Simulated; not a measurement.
## Dielectric function and optical constants of CaF2 (Fluorite)

Aim: the dielectric function of CaF2 (Fluorite), and the optical constants that follow from it.

Method: DFT, PBE, plane-wave PAW, default files, scalar-relativistic, independent-particle optical response without local fields.

## Step 1: The structure

It takes space group Fm-3m (No. 225, cubic). Conventional cell: a = 5.462 Å, b = 5.462 Å, c = 5.462 Å, α = 90.00°, β = 90.00°, γ = 90.00°. Nearest to Ca lie 8 F at 2.37 Å. Nearest to F lie 4 Ca at 2.37 Å. Farther neighbours and most contacts between anions are not listed.

## Step 2: Ground state and bands

The self-consistent density comes first; it also tells whether there is a gap, which decides the occupations and the need for a Drude term.

This step: DFT, PBE, plane-wave PAW, default files, scalar-relativistic, ground state.

Contents of input.yaml:

```yaml
crystal:
  lattice:
    - [0.0, 2.731, 2.731]
    - [2.731, 0.0, 2.731]
    - [2.731, 2.731, 0.0]
  atoms:
    - { symbol: Ca, position: [0.0, 0.0, 0.0] }
    - { symbol: F, position: [0.75, 0.75, 0.75] }
    - { symbol: F, position: [0.25, 0.25, 0.25] }
kpoints:
  mp_grid: { grid: [7, 7, 7] }
  band_path:
    path:
      - [[0.0, 0.0, 0.0], [0.5, 0.0, 0.5], [0.5, 0.25, 0.75], [0.375, 0.375, 0.75], [0.0, 0.0, 0.0], [0.5, 0.5, 0.5], [0.625, 0.25, 0.625], [0.5, 0.25, 0.75], [0.5, 0.5, 0.5], [0.375, 0.375, 0.75]]
      - [[0.625, 0.25, 0.625], [0.5, 0.0, 0.5]]
    npoints: 6
scf:
  occupations: { method: fermi_dirac, width: 0.05 }
  n_extra_bands: 7
hamiltonian:
  xc: pbe
  pseudopotentials: { kind: paw }
output:
  forces: true
  stress: true
  populations: true
  write_bands: true
  write_density: true
  write_potential: true
  elf: true
  volumetric_format: npy
```

Launch:

```bash
$ dft run input.yaml --threads 4 --pin off --max-ram 8192MiB --backend cpu --events-out ev --progress --plain --runs-dir out
```

Numbers of over 12 decimals in the logs are rounded to 6 here.

The log of the run:

```text
scf.n_extra_bands = 7 over 12 filled bands (N_el = 24.0): the run solves 19 bands
Engine: dft, x86_64-unknown-linux-gnu
Pseudopotentials: kind: paw
Pseudopotential: Ca, paw, valence charge 10, recommended cutoff 420 eV (normal), Ca.paw
Pseudopotential: F, paw, valence charge 7, recommended cutoff 420 eV (normal), F.paw
Functional definition: PBE
  parameter kappa = 0.804
  parameter beta = 0.066725
  exchange = pbe_x(kappa = kappa, mu = beta*pi^2/3)
  correlation = pbe_c(beta = beta)
Crystal: 3 atoms, lattice volume = 40.738 Å³
Basis set: ecut = 420 eV, 821 PW (Γ), exchange–correlation on 54×54×54 points (8 copies of the dense FFT grid, shifted against one another)
Bands: 19, of which v1, the nominal top of the filled ones, is band 12 counted from 1 (11 counted from 0)
Symmetry: 48 space group operations
Space group: Fm-3m (ITA 225), of the structure as read, at distance tolerance 3.4e-5 Å
k-points: 20 of 343
Non-local potential: Ca, projectors of the file, l = 0: 3, l = 1: 2, l = 2: 2
Non-local potential: F, projectors of the file, l = 0: 2, l = 1: 2, l = 2: 1
PAW form: soft (Blöchl's): semilocal exchange-correlation on the pseudo side does not see the compensation charge
PAW one-centre angular grid: Ca, 110 points (default); XC on 64 Gauss nodes
PAW one-centre angular grid: F, 110 points (default); XC on 64 Gauss nodes
Initial density: superposition of atomic densities (neutral atoms: chi_scale 0, normalization atom), corrected by the library's trained network
Initial wavefunctions: pseudopotential atomic-orbital guess
Functional: x = pbe(κ = 0.804, μ = 0.219515), c = pbe(β = 0.066725)
SCF iter   1: F=—  HF=-3439.803064 eV  |F-HF|=—  |Δ(HF+E_count)|=         —  Δρ=1.45e-3  dr2=6.89e-4  ethr=1.77e-3  ⟨swp⟩=8.0  Hψ=2433  notcnv=0  defer=1
preconditioner: auto → none  [insulator: Δε(μ)=7.337 eV  Ē_g=19.754 eV  σ=0.050 eV  W_gap=1.00  n_scr=14 (ndim 8)  ℏωp=27.3 eV  f_vac=0.118  D(μ)=0.00/eV (n_scr^D=0)  ε∞_Penn≈2.9]
SCF iter   2: F=—  HF=-3439.803758 eV  |F-HF|=—  |Δ(HF+E_count)|=   6.94e-4  Δρ=2.13e-3  dr2=1.35e-3  ethr=2.87e-6  ⟨swp⟩=2.0  Hψ=780  notcnv=0  defer=2
SCF iter   3: F=—  HF=-3439.803434 eV  |F-HF|=—  |Δ(HF+E_count)|=   3.24e-4  Δρ=7.31e-4  dr2=1.90e-4  ethr=2.87e-6  ⟨swp⟩=2.0  Hψ=482  notcnv=0  defer=2
SCF iter   4: F=—  HF=-3439.803425 eV  |F-HF|=—  |Δ(HF+E_count)|=   9.16e-6  Δρ=2.98e-4  dr2=3.38e-5  ethr=7.91e-7  ⟨swp⟩=2.2  Hψ=473  notcnv=0  defer=2
SCF iter   5: F=—  HF=-3439.803161 eV  |F-HF|=—  |Δ(HF+E_count)|=   2.64e-4  Δρ=2.94e-5  dr2=4.18e-7  ethr=1.41e-7  ⟨swp⟩=2.0  Hψ=537  notcnv=0  defer=2
SCF iter   6: F=—  HF=-3439.803161 eV  |F-HF|=—  |Δ(HF+E_count)|=   4.07e-8  Δρ=2.71e-5  dr2=2.83e-7  ethr=4.17e-10  ⟨swp⟩=10.3  Hψ=2359  notcnv=0
SCF iter   7: F=-3439.803161 eV  HF=-3439.803161 eV  |F-HF|=4.80e-8  |Δ(HF+E_count)|=   7.71e-8  Δρ=1.16e-5  dr2=5.27e-8  ethr=4.17e-10  ⟨swp⟩=5.9  Hψ=1943  notcnv=0
SCF 1 converged in 7 iterations: F = -3439.803161 eV  dr2 = 5.27e-8
  greatest PAW one-centre occupation: 0.995 electrons in one spin orbital (limit 2), on the Ca atom at site 0 (counted from 0), in its partial waves of l = 0
NSCF: frozen V_eff on 62 k-points
SCF converged after 7 iterations
Free energy (F): -3439.803161 eV
Harris-Foulkes:  -3439.803161 eV  (|F-HF|=4.80e-8)
Internal energy: -3439.803161 eV  (E = F + TS)
E sigma→0 (E₀):  -3439.803161 eV
Fermi energy:    7.037386 eV
--- Per-component energies (eV) ---
  E_band       = -186.472374
  E_kinetic    = 694.027663
  E_local      = -1788.702822  (includes V_loc(G=0)·N_el)
  E_nonlocal   = 210.129695
  E_hartree    = 636.781893
  E_xc         = -299.062343
  E_vxc        = -378.630941  (∫ρ·V_xc dr)
  E_paw        = -1259.590991  (= ΣΔE_a)
  E_vpaw       = -196.869537  (= ΣTr[D̂ρ^β])
  E_aug_tail   = 0.004107  (compensation charges beyond the density's cutoff)
  E_ewald      = -1633.390363
  E_smearing   = -0.000000  (= −TS)
  E_closure    = 0.000000  (closes the sum)
  Σ components = -3439.803161   (vs F -3439.803161, Δ=0.00e0)
--- Forces (eV/Å), atoms counted from 1 ---
  atom   1  Ca    -0.00000000     0.00000000    -0.00000000
  atom   2  F     -0.00000000     0.00000000    -0.00000000
  atom   3  F     -0.00000000    -0.00000000    -0.00000000
  max |Σ_I F_I| component: 9.25e-18 eV/Å
--- Stress (GPa, compression-positive) ---
        2.203287       0.000000      -0.000000
       -0.000000       2.203287      -0.000000
        0.000000      -0.000000       2.203287
  P = ⅓ Tr σ = 2.2033 GPa (22.033 kbar)
--- Band table (eV; the first three rows and the last of 20) ---
  k-point 0: bands = [... 8 lower, 1.2230, 3.0721, 3.0721, 3.0721, 10.6272, 12.4972, 12.4972, 14.5513, ... 3 higher]
  k-point 1: bands = [... 8 lower, 1.3860, 2.8434, 2.9797, 2.9797, 11.1376, 12.5389, 12.5389, 14.3652, ... 3 higher]
  k-point 2: bands = [... 8 lower, 1.7423, 2.4088, 2.7565, 2.7565, 12.1915, 12.6307, 12.6307, 14.1366, ... 3 higher]
  k-point 19: bands = [... 8 lower, 2.1249, 2.4168, 3.0002, 3.1998, 11.7878, 13.0550, 13.1708, 13.4267, ... 3 higher]
--- Löwdin populations: 3 sites ---
  site symbol       q [e]
     0     Ca      8.2591
     1      F      7.7679
     2      F      7.7679
  spilling = 0.008544 (of n_electrons = 24.000000)
```

Elapsed: 0.98 s, on 4 threads of AMD EPYC 7R43, shared host; peak memory 0.34 GiB.

This step gave:

* free energy: -3439.8032 eV
* Fermi energy: 7.037 eV
* gap by band count: 7.331 eV
* electrons: 24
* symmetry operations: 48
* pressure: 2.203 GPa
* gap on the k-mesh: 7.331 eV
* volume: 40.74 Å³
* gap on the path: 7.301 eV
* least direct gap on the path: 7.555 eV

There is a gap, 7.30 eV on the path, so no carriers' term is needed. The cell is left with a pressure of 2.2 GPa, as it stands unrelaxed at this level.

The electronic bands at the labelled points (eV, zero at the Fermi level; v1 is the highest filled band, c1 the lowest empty one):

```
    point     v4     v3     v2     v1    c1    c2    c3    c4
        Γ  -5.81  -3.96  -3.96  -3.96  3.59  5.46  5.46  7.51
  halfway  -5.32  -4.85  -3.96  -3.96  4.91  5.78  5.88  6.78
        X  -5.36  -4.07  -4.07  -3.71  4.42  5.81  6.37  7.15
  halfway  -5.19  -4.28  -4.04  -3.75  4.56  5.91  6.22  6.76
        W  -4.75  -4.75  -3.99  -3.80  4.74  6.04  6.22  6.22
  halfway  -5.01  -4.51  -4.04  -3.81  4.71  6.05  6.08  6.48
        K  -5.21  -4.35  -4.15  -3.81  4.67  6.00  6.10  6.63
  halfway  -5.05  -4.89  -4.51  -3.93  5.09  5.56  5.85  6.85
        Γ  -5.81  -3.96  -3.96  -3.96  3.59  5.46  5.46  7.51
  halfway  -5.39  -4.52  -4.22  -4.22  4.89  5.57  5.57  7.13
        L  -5.00  -4.95  -4.55  -4.55  5.67  5.67  6.04  7.03
  halfway  -5.17  -4.53  -4.43  -4.15  5.10  5.82  6.12  6.69
        U  -5.21  -4.35  -4.15  -3.81  4.67  6.00  6.10  6.63
  halfway  -5.01  -4.51  -4.04  -3.81  4.71  6.05  6.08  6.48
        W  -4.75  -4.75  -3.99  -3.80  4.74  6.04  6.22  6.22
  halfway  -4.98  -4.67  -4.21  -4.14  5.02  5.85  6.15  6.60
        L  -5.00  -4.95  -4.55  -4.55  5.67  5.67  6.04  7.03
  halfway  -5.17  -4.53  -4.43  -4.15  5.10  5.82  6.12  6.69
        K  -5.21  -4.35  -4.15  -3.81  4.67  6.00  6.10  6.63
jump to U  -5.21  -4.35  -4.15  -3.81  4.67  6.00  6.10  6.63
  halfway  -5.32  -4.14  -4.09  -3.73  4.49  5.86  6.29  6.94
        X  -5.36  -4.07  -4.07  -3.71  4.42  5.81  6.37  7.15
```

Valence density in the ac plane of a cell with a along [110], b along [-110] and c along [001] of the cube at fractional y = 0.000, with atoms of Ca and F within 0.2 Å of it. It is the smooth field of the valence electrons, not physical close to the nuclei.

Values in units of 1e0 e/Å³, 8 rows by 16 columns, each cell a mean:
```
4.0 1.4 0.3 0.4 0.5 0.2 0.7 3.3 4.0 1.4 0.3 0.4 0.5 0.2 0.7 3.3
0.3 0.2 0.7 5.2 7.3 1.6 0.2 0.3 0.3 0.2 0.7 5.2 7.3 1.6 0.2 0.3
0.0 0.1 0.5 3.6 5.0 1.1 0.1 0.0 0.0 0.1 0.5 3.6 5.0 1.1 0.1 0.0
0.0 0.0 0.1 0.2 0.2 0.1 0.0 0.0 0.0 0.0 0.1 0.2 0.2 0.1 0.0 0.0
0.0 0.0 0.1 0.4 0.5 0.2 0.0 0.0 0.0 0.0 0.1 0.4 0.5 0.2 0.0 0.0
0.0 0.1 0.7 5.2 7.3 1.5 0.1 0.0 0.0 0.1 0.7 5.2 7.3 1.5 0.1 0.0
0.7 0.3 0.6 3.6 5.0 1.1 0.2 0.6 0.7 0.3 0.6 3.6 5.0 1.1 0.2 0.6
5.1 1.9 0.2 0.2 0.2 0.2 1.0 4.2 5.1 1.9 0.2 0.2 0.2 0.2 1.0 4.2
```

ELF in the ac plane of a cell with a along [110], b along [-110] and c along [001] of the cube at fractional y = 0.000, with atoms of Ca and F within 0.2 Å of it. It is the smooth field of the valence electrons, not physical close to the nuclei.

Values, 8 rows by 16 columns, each cell a mean:
```
0.83 0.64 0.18 0.38 0.44 0.23 0.44 0.80 0.83 0.64 0.18 0.38 0.44 0.23 0.44 0.80
0.27 0.13 0.54 0.75 0.70 0.68 0.22 0.23 0.27 0.13 0.54 0.75 0.70 0.68 0.22 0.23
0.01 0.14 0.58 0.74 0.74 0.69 0.27 0.02 0.01 0.14 0.58 0.74 0.74 0.69 0.27 0.02
0.00 0.03 0.14 0.26 0.28 0.18 0.05 0.01 0.00 0.03 0.14 0.26 0.28 0.18 0.05 0.01
0.01 0.05 0.23 0.42 0.45 0.32 0.11 0.01 0.01 0.05 0.23 0.42 0.45 0.32 0.11 0.01
0.01 0.14 0.63 0.75 0.70 0.73 0.30 0.02 0.01 0.14 0.63 0.75 0.70 0.73 0.30 0.02
0.46 0.22 0.45 0.73 0.74 0.62 0.18 0.39 0.46 0.22 0.45 0.73 0.74 0.62 0.18 0.39
0.82 0.71 0.19 0.23 0.27 0.12 0.53 0.83 0.82 0.71 0.19 0.23 0.27 0.12 0.53 0.83
```

(Part 1 of 2 ends here.)

[Logs are printed without paths, hosts, clocks, repeated set-up lines and the standing remarks that a program may print on its own settings, such as how far it seeks lower states.]

[Hosts, paths, dates, database ids (printed as entryN), source tags and the programs' standing remarks are cut or masked in the printed files.]
